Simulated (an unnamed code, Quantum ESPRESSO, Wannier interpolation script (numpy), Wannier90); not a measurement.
# MnAs: cost and accuracy of the Hall conductivities

Aim: repeat the whole chain for MnAs with tighter settings, and see what each step buys.

Program: the unnamed code. Level of theory: PBE, plane waves, spinors with spin–orbit coupling; Wannier interpolation. Results are calculated unless marked as measured.

The database entry behind the starting cell differs from later determinations by our own check (0.1 to 0.3 % short, probably kX units), so it need not match the best structure at ambient conditions.

## (1) The structure

Symmetry: P6_3/mmc, No. 194, hexagonal system. The conventional cell has a = 3.710 Å, b = 3.710 Å, c = 5.691 Å, α = 90.00°, β = 90.00°, γ = 120.00°. Nearest to Mn lie 6 As at 2.57 Å and 2 Mn at 2.85 Å. Nearest to As lie 6 Mn at 2.57 Å. Farther neighbours are not listed.

The cell is taken from the Crystallography Open Database. 

## (2) The state with spin–orbit coupling, the unnamed code

Anomalous and spin Hall currents need spin–orbit coupling here, so the states are spinors from the start. The run fixes the density and the energy scale for the windows of the Wannier step. With the coupling on, the direction of the moments lowers the symmetry and decides which components may be finite. A path through the zone is solved too, as a test for the model.

Starting order: parallel moments, majority spin along (0.00, 0.00, 1.00).

input.yaml

```yaml
crystal:
  lattice:
    - [3.71, 0.0, 0.0]
    - [-1.855, 3.212954248, 0.0]
    - [0.0, 0.0, 5.691]
  atoms:
    - { symbol: Mn, position: [0.0, 0.0, 0.0], spin: 3.5, spin_axis: [0.0, 0.0, 1.0] }
    - { symbol: Mn, position: [0.0, 0.0, 0.5], spin: 3.5, spin_axis: [0.0, 0.0, 1.0] }
    - { symbol: As, position: [0.3333333333, 0.6666666667, 0.25] }
    - { symbol: As, position: [0.6666666667, 0.3333333333, 0.75] }
kpoints:
  mp_grid: { grid: [5, 5, 3] }
  band_path:
    path:
      - [0.0, 0.0, 0.0]
      - [0.5, 0.0, 0.0]
      - [0.3333333333, 0.3333333333, 0.0]
      - [0.0, 0.0, 0.0]
      - [0.0, 0.0, 0.5]
      - [0.5, 0.0, 0.5]
    npoints: 15
scf:
  occupations: { method: fermi_dirac, width: 0.05 }
  n_extra_bands: 30
  max_iter: 120
  lower_state_search: "off"
hamiltonian:
  xc: pbe
  pseudopotentials: { kind: nc_fr }
magnetization:
  noncollinear: true
  spin_orbit: true
basis:
  ecutwfc: 910.0
output:
  write_bands: true
  eigenvalues: true
checkpoint:
  write: ck
```

Command:

```sh
dft run input.yaml --threads 4 --pin off --max-ram 16384MiB --backend cpu --events-out ev --progress --plain --runs-dir out
```

Numbers of over 12 decimals in the logs are rounded to 6 here.

What it wrote:

```text
Warning: basis.ecutwfc = 910 eV is below the records' recommended 1306.14654 eV, and the density's cutoff is lower with it unless basis.ecutrho_ratio is high enough to keep the records' density cutoff: compare with a run at a higher cutoff
scf.n_extra_bands = 30 over 60 filled bands (N_el = 60.0): the run solves 90 bands
Engine: dft, aarch64-unknown-linux-gnu
Pseudopotentials: kind: nc_fr
[...]
k-point 0: bands = [... 56 lower, 13.4981, 13.6216, 13.6810, 13.8606, 13.8822, 14.1523, 14.1711, 14.8861, ... 26 higher]
  k-point 1: bands = [... 56 lower, 12.3774, 13.0833, 13.7587, 13.7593, 13.9773, 14.3464, 14.3493, 14.7717, ... 26 higher]
  k-point 2: bands = [... 56 lower, 12.3807, 12.6605, 12.6970, 13.2465, 13.8614, 14.3103, 14.3653, 14.7459, ... 26 higher]
  k-point 9: bands = [... 56 lower, 11.4140, 11.5571, 11.9258, 12.9368, 13.5940, 14.1319, 14.3008, 14.5690, ... 26 higher]
[key lines of the parts left out:]
SCF converged after 12 iterations
Magnetization: |M| = 6.7500 μB,  M = (-0.0000, +0.0000, +6.7500) μB
Free energy (F): -11697.091278 eV
Fermi energy:    13.454420 eV
```

It took 61 s on 4 threads of Arm Neoverse V2, shared host; peak memory 1.9 GiB.

This step gave:

- Fermi energy: 13.45 eV
- magnetization: 6.750 μB

The run ends ferromagnetic, in the typed pattern.

The cutoff lies under the one recommended for these potentials, to save time; total energies need not be converged at it.

## (3) Overlaps and projections

The dense sums are done on a tight-binding model made from this coarse mesh. The frozen window covers the Fermi energy, where the model has to be best; the outer window reaches high to give the trial orbitals states to project on.

Trial orbitals: Mn 4s, Mn 4p, Mn 3d, As 4s and As 4p (52 spinor functions). The windows are counted from the Fermi energy of the run before: outer to 37.7 eV above it, frozen to 2.0 eV.

input.yaml, the sections that differ from step 2:

```yaml
kpoints:
  mp_grid: { grid: [5, 5, 3] }
checkpoint:
  read: ck
  post_process_only: true
output:
  wannier:
    kmesh: [4, 4, 3]
    projections:
      - { species: Mn, l: s, shell: 4 }
      - { species: Mn, l: p, shell: 4 }
      - { species: Mn, l: d, shell: 3 }
      - { species: As, l: s, shell: 4 }
      - { species: As, l: p, shell: 4 }
    seedname: w
    disentanglement:
      window: [0.16, 51.14]
      frozen_window: [0.16, 15.45]
      conv_tol: 1.0e-07
      mix: 0.5
    minimise: true
    stability_check: false
    conv_tol: 1.0e-05
    max_iter: 1500
    write_tb: true
    ahc: { kmesh: [12, 12, 9], sigma_tolerance_s_per_cm: 50.0 }
# crystal, scf, hamiltonian, magnetization, basis: as in step 2
```

What it wrote:

```text
[...]
Mn: the file doesn't list 4p, so it is added from the neutral free atom
[...]
Crystal: 4 atoms, lattice volume = 67.837 Å³
Basis set: ecut = 910 eV, 4185 PW (Γ)
Bands: 90, of which v1, the nominal top of the filled ones, is band 60 counted from 1 (59 counted from 0)
Symmetry: 12 space group operations + 12 with time reversal
[...]
k-points: 10 of 75
[...]
WARN: <dir> 1680 periodic images of 1660 elements of H(R) lie 4.88e-4 to 1.95e-3 Å beyond their element's nearest image, near the 9.77e-4 Å window within which an element is shared among its images; whether they share it moves the interpolated H(k) by 6.9e-2 eV (Frobenius norm, root mean square over the Brillouin zone); at the model's own mesh points H(k) does not change
[key lines of the parts left out:]
Magnetization: |M| = 6.7500 μB,  M = (-0.0000, -0.0000, +6.7500) μB
Free energy (F): -11697.091278 eV
Fermi energy:    13.454420 eV
```

Wall time 3 min (4 threads); peak memory 2 GiB; 11 min of CPU time.

This step gave:

```yaml
gauge_invariant_spread: 38.08 Å²
total_spread: 47.89 Å²
line_searches_of_the_spread: 717
subspace_iterations: 182
```

The run warns that some states missed the solver's threshold; the test on the path below shows whether that reached the model.

## (4) Interpolation on dense meshes

The Berry curvature peaks sharply where spin–orbit coupling splits states near the Fermi energy, so the sum is repeated on finer meshes, and a temperature smooths the occupation step.

A script picks the subspace from the projections, lowers the spread by a short descent, and takes spin and orbital operators from the orthonormalised projections. Pairs of states closer than 0.02 eV are damped in the spin and orbital sums (the key broadening serves the optics alone). Meshes are rounded to multiples of the Wannier mesh, and the results are averaged over the point group, which imposes its zeros and equalities. The tops of the windows are set anew from the energies on the Wannier mesh. Vectors are given as (σ_yz, σ_zx, σ_xy). The axis is that of the majority spin, which the programs print as a positive magnetization (up less down electrons); the magnetic moment of electrons points against their spin, so papers that count along it give the other sign.

berry.in

```
seed = w
model = projections
fermi_energy = 13.45442
temperature = 300
threads = 4
electrons = 24
moments = 0.000 0.000 3.159  -0.000 -0.000 3.159  -0.000 0.000 -0.027  -0.000 0.000 -0.027
meshes = 28 28 21  60 60 45  88 88 66
reduce_mesh = true
outer_window = 0.16 51.06
frozen_window = 0.16 15.45
subspace_iterations = 15
spread_steps = 150
start = atomic
broadening = 0.1
plane = -0.5 -0.0 -0.5  1 0 0  0 0 1
plane_points = 61
node_window = 0.2
node_mesh = 10
tight_binding_limit = true
bands_file = bands.tsv
path = 0 0 0  0.5 -0 0  0.33333333 0.33333333 0  0 0 0  0 0 0.5  0.5 -0 0.5
check_window = 1.5
```

Command:

```sh
python berry.py berry.in
```

What it wrote:

```text
Wannier interpolation of Berry-phase quantities

 bands 163, functions 52, k-points 48 (4 4 3), neighbours 8
 states in the outer window: 118 to 126; frozen: 30 to 33
 subspace: Omega_I = 38.2679 A^2 after 15 iterations; least singular value of the projections 1.47e-01; spread descent 150 steps; share on the trial orbitals 0.9817
 total spread 48.5984 A^2
   n      centre (A)                     spread (A^2)
   1    0.5809    0.3969    0.1760     1.0609
   2   -0.0554    0.7107   -0.3479     1.0672
   3    0.5877    0.2727    2.5439     1.0554
   4   -0.6522   -0.2676    3.1132     1.0558
   5    0.1227    0.0869   -0.5851     1.1142
   6   -0.0118   -0.0092   -0.1949     0.8058
[...]
sums are averaged over 24 operations of the point group (12 with time reversal)
 Fermi level of the model for 24 electrons at 300 K: 13.5093 eV (+55 meV from the typed one)

 bands on the path within 1.5 eV of the Fermi level: miss against the run's own, r.m.s. 18.9 meV, largest 118 meV (1540 levels)
 model ready after 42 s

 anomalous Hall conductivity at the Fermi level (S/cm)
   mesh            T = 0: yz          zx          xy    |  T: yz          zx          xy       seconds   points summed
   28   28   21          0.0         0.0      -509.2  |         0.0         0.0      -489.5      25.4     16464
   60   60   45          0.0         0.0      -143.7  |         0.0         0.0      -647.4      16.4     10368
   88   88   66          0.0         0.0      -197.1  |         0.0         0.0      -544.1      46.1     29952
 mesh 28 28 21: spin Hall z:xy x:yz y:zx       6.8     -29.3    -139.6; orbital     726.9    1065.9    1294.5; Nernst   0.000   0.000   2.376
 mesh 60 60 45: spin Hall z:xy x:yz y:zx      63.2      25.9    -137.3; orbital     731.6    1058.3    1281.3; Nernst   0.000   0.000   1.143
 mesh 88 88 66: spin Hall z:xy x:yz y:zx      24.2      60.3    -128.1; orbital     715.0    1050.2    1262.4; Nernst   0.000   0.000   1.626
 without the off-diagonal position elements, mesh 60 60 45, at T:         0.0         0.0      -645.8
 largest part removed by the averaging on the shifted mesh 28 28 21 (noise of model and mesh): ahc 16, shc 44, ohc 48

 at the Fermi level, T = 300 K: states below 24.000, density of states 2.405 /eV a cell
 anomalous Nernst conductivity yz zx xy (A/(m K)):     0.000     0.000     1.626
 plasma energies xx yy zz (eV):    4.848    4.848    5.310
 spin moment of the model (muB):    0.000    0.000    6.587
 orbital moment about the atoms (muB):   0.0000   0.0000   0.0342
 spin Hall conductivity ((hbar/e) S/cm); rows current, columns field
   x         0.0        0.0        0.0
             0.0        0.0       60.3
             0.0      128.1        0.0
   y         0.0        0.0      -60.3
             0.0        0.0        0.0
          -128.1        0.0        0.0
   z         0.0       24.2        0.0
           -24.2        0.0        0.0
             0.0        0.0        0.0
 orbital (atom-centred) Hall conductivity ((hbar/e) S/cm); rows current, columns field
   x         0.0        0.0        0.0
             0.0        0.0     1050.2
             0.0    -1262.4        0.0
   y         0.0        0.0    -1050.2
             0.0        0.0        0.0
          1262.4        0.0        0.0
   z         0.0      715.0        0.0
          -715.0        0.0        0.0
             0.0        0.0        0.0
[...]
curvature map on 61 x 61 points: largest |Omega| x y z (A^2)     3024.4     3814.0    56518.9

 touching points of neighbouring bands within 0.2 eV: 40 found (19 s; the search isn't exhaustive)
    k (fractional)              lower band  E-EF (eV)  Chern number
   0.0044   0.0007   0.2521       22       0.142 line or unresolved
   0.3866   0.0832   0.4671       24      -0.026 line or unresolved
   0.0016   0.0045  -0.2523       22       0.142 line or unresolved
   0.3347   0.4190   0.0045       24      -0.029 line or unresolved
   0.4186   0.3316  -0.0030       24      -0.023 line or unresolved
   0.0742   0.4535   0.4740       24      -0.002 line or unresolved
   0.4494  -0.3614  -0.4604       24      -0.027 line or unresolved
  -0.1060  -0.1003   0.2006       24       0.164 line or unresolved
  -0.3717   0.4539  -0.4707       24      -0.011 line or unresolved
  -0.4515  -0.4797  -0.4819       24       0.016 line or unresolved
  -0.3333  -0.2528  -0.0036       24      -0.013 line or unresolved
   0.3193   0.0616  -0.4919       24       0.033 line or unresolved
   0.3047  -0.3657  -0.4906       24       0.046 line or unresolved
   0.2060  -0.2459   0.4957       23       0.128 line or unresolved
   0.0441   0.2174  -0.4987       24       0.114 line or unresolved
  -0.0010   0.0024   0.0326       20      -0.010 line or unresolved
   0.3139   0.3601   0.0026       26       0.087 line or unresolved
  -0.1032   0.2076   0.2019       24       0.162 line or unresolved
  -0.3895  -0.3039   0.0087       25       0.058 line or unresolved
   0.2055  -0.1076   0.1958       24       0.162 line or unresolved
   0.3792   0.3816  -0.0720       24      -0.015       +1
   0.3054   0.3053   0.0077       25       0.059 line or unresolved
  -0.3115  -0.3905   0.0155       25       0.056 line or unresolved
   0.4127   0.2545  -0.0046       24      -0.009 line or unresolved
  -0.4682   0.3837  -0.4662       24      -0.028 line or unresolved
  -0.4248  -0.3835   0.0147       24      -0.182 line or unresolved
   0.4960   0.4915  -0.4676       24       0.128 line or unresolved
  -0.2405  -0.3765  -0.0688       24      -0.007       +1
   0.3405   0.2408  -0.0041       24      -0.039 line or unresolved
   0.0952   0.0956   0.3262       23       0.143 line or unresolved
  -0.0533  -0.2549  -0.4956       24       0.074 line or unresolved
  -0.3175  -0.0557  -0.4836       24       0.059       -1
  -0.3250  -0.4101   0.0003       24       0.007 line or unresolved
  -0.0882   0.4516  -0.4626       24      -0.034 line or unresolved
   0.4746  -0.0803  -0.4701       24      -0.018 line or unresolved
   0.1099  -0.2048   0.1946       24       0.165 line or unresolved
  -0.3377  -0.2455  -0.0037       24      -0.028 line or unresolved
   0.2134  -0.1044  -0.2184       24       0.161 line or unresolved
  -0.4766  -0.4535   0.4805       24       0.005       +1
  -0.0990   0.2142  -0.2200       24       0.165 line or unresolved

 done after 168 s
```

Wall time 2.8 min (4 threads); peak memory 0.8 GiB.

Counting electrons on the dense mesh moves the Fermi energy by +55 meV from the typed one; the mesh and smearing of the self-consistent run and the miss of the model all enter. All sums of the script use the moved value.

The model follows the run's bands within 1.5 eV of the Fermi energy to 19 meV r.m.s. and 118 meV at worst, inside the 50 and 400 meV that were set as limits.

On the meshes from coarse to fine the Hall conductivity along the spin axis at 300 K reads -489, -647 and -544 S/cm. The last step changes it by about 19 %, so the sum is not converged.

On the meshes from coarse to fine the spin Hall component z:xy at 300 K reads 7, 63 and 24 (hbar/e) S/cm. The value is small, and the last step changes it by about 39.

T = 300 K, mesh [88, 88, 66]. The anomalous Hall conductivity, xy by shift of the Fermi energy, zero at the neutral filling:

shift of the Fermi energy (eV), anomalous Hall conductivity, xy (S/cm) and a bar from the least value:
```
    -1.50       -166 #########################
    -1.40       -200 #########################
    -1.35       -208 #########################
    -1.25       -247 ########################
    -1.20       -293 #######################
    -1.10       -419 ####################
    -1.00       -672 ##############
    -0.95       -696 #############
    -0.85       -670 ##############
    -0.75       -424 ####################
    -0.70       -308 ######################
    -0.60       -229 ########################
    -0.55       -220 ########################
    -0.45       -127 ##########################
    -0.35       -158 ##########################
    -0.30       -229 ########################
    -0.20       -295 #######################
    -0.10       -426 ####################
    -0.05       -469 ###################
     0.00       -544 #################
     0.05       -697 #############
     0.10       -766 ############
     0.20       -624 ###############
     0.30       -412 ####################
     0.35       -352 #####################
     0.45       -473 ###################
     0.55       -268 #######################
     0.60         33 ##############################
     0.70       -124 ##########################
     0.75       -343 #####################
     0.85       -682 ##############
     0.95      -1161 ###
     1.00      -1287 
     1.10      -1202 ##
     1.20        -13 #############################
     1.25         10 #############################
     1.35       -173 #########################
     1.40        -72 ############################
     1.50       -116 ###########################
```

T = 300 K, mesh [88, 88, 66]. Spin Hall conductivity, z:xy against shift of the Fermi energy, zero at the neutral filling:

| shift of the Fermi energy (eV) | spin Hall conductivity, z:xy ((hbar/e) S/cm) |
| --- | --- |
| -1.50 | 148 |
| -1.40 | 155 |
| -1.35 | 159 |
| -1.25 | 169 |
| -1.20 | 175 |
| -1.10 | 214 |
| -1.00 | 306 |
| -0.95 | 300 |
| -0.85 | 230 |
| -0.75 | 171 |
| -0.70 | 144 |
| -0.60 | 94.9 |
| -0.55 | 84 |
| -0.45 | 62.7 |
| -0.35 | 71.3 |
| -0.30 | 82 |
| -0.20 | 78.6 |
| -0.10 | 53.4 |
| -0.05 | 42.9 |
| 0.00 | 24.2 |
| 0.05 | 2.1 |
| 0.10 | -3.6 |
| 0.20 | 13.7 |
| 0.30 | 80.5 |
| 0.35 | 46.9 |
| 0.45 | -129 |
| 0.55 | -225 |
| 0.60 | -298 |
| 0.70 | -325 |
| 0.75 | -277 |
| 0.85 | -76.3 |
| 0.95 | -100 |
| 1.00 | -242 |
| 1.10 | -232 |
| 1.20 | 254 |
| 1.25 | 337 |
| 1.35 | 287 |
| 1.40 | 249 |
| 1.50 | 276 |

## (5) Self-consistent run, the unnamed code

The chain is run anew with the cutoff, the self-consistent mesh and the top of the frozen window raised together, so their effects aren't told apart.

Starting order: parallel moments, majority spin along (0.00, 0.00, 1.00).

input.yaml, the sections that differ from step 3:

```yaml
kpoints:
  mp_grid: { grid: [7, 7, 4] }
  band_path:
    path:
      - [0.0, 0.0, 0.0]
      - [0.5, 0.0, 0.0]
      - [0.3333333333, 0.3333333333, 0.0]
      - [0.0, 0.0, 0.0]
      - [0.0, 0.0, 0.5]
      - [0.5, 0.0, 0.5]
    npoints: 15
basis:
  ecutwfc: 1040.0
output:
  write_bands: true
  eigenvalues: true
checkpoint:
  write: ck
# crystal, scf, hamiltonian, magnetization: as in step 3
```

Command:

```sh
dft run input.yaml --threads 4 --pin off --max-ram 16384MiB --backend cpu --events-out ev --progress --plain --runs-dir out
```

What it wrote:

```text
[...]
Crystal: 4 atoms, lattice volume = 67.837 Å³
Basis set: ecut = 1040 eV, 5153 PW (Γ)
Bands: 90, of which v1, the nominal top of the filled ones, is band 60 counted from 1 (59 counted from 0)
Symmetry: 12 space group operations + 12 with time reversal
[...]
k-points: 24 of 196 (time reversal used)
[...]
k-point 0: bands = [... 56 lower, 13.4653, 13.5785, 13.6392, 13.8248, 13.8837, 14.1161, 14.1753, 14.8453, ... 26 higher]
  k-point 1: bands = [... 56 lower, 12.6025, 13.6158, 13.6166, 13.6803, 14.0082, 14.4436, 14.4438, 14.4953, ... 26 higher]
  k-point 2: bands = [... 56 lower, 12.3987, 12.3987, 14.0148, 14.0148, 14.0159, 14.0159, 14.2996, 14.2996, ... 26 higher]
  k-point 23: bands = [... 56 lower, 11.6527, 11.6580, 12.1566, 12.1699, 13.9145, 13.9177, 14.3370, 14.3401, ... 26 higher]
[key lines of the parts left out:]
SCF converged after 11 iterations
Magnetization: |M| = 6.4310 μB,  M = (+0.0000, +0.0000, +6.4310) μB
Free energy (F): -11698.749610 eV
Fermi energy:    13.537094 eV
```

It took 88 s on 4 threads; peak memory 2.2 GiB; 5.8 min of CPU time.

This step gave:

```yaml
fermi_energy: 13.54 eV
magnetization: 6.431 μB
```

The run ends ferromagnetic, in the typed pattern.

Against the run before, the free energy moves by -415 meV an atom.

(Part 1 of 3 ends here.)

[Logs and program files are shortened in this print: banners, set-up blocks, solver, clock and traceback lines can be left out without a mark of their own.]

[Logs are printed without paths, hosts, clocks, repeated set-up lines and the standing remarks that a program may print on its own settings, such as how far it seeks lower states.]

[Hosts, paths, dates, database ids (printed as entryN), source tags and the programs' standing remarks are cut or masked in the printed files.]

[Where a cell is said to come from a database of computed structures, the database is the Materials Project.]

[Lattice constants of own cells that a recipe calls measured were typed without a cited source.]

[This study's Quantum ESPRESSO runs used version 7.5.]
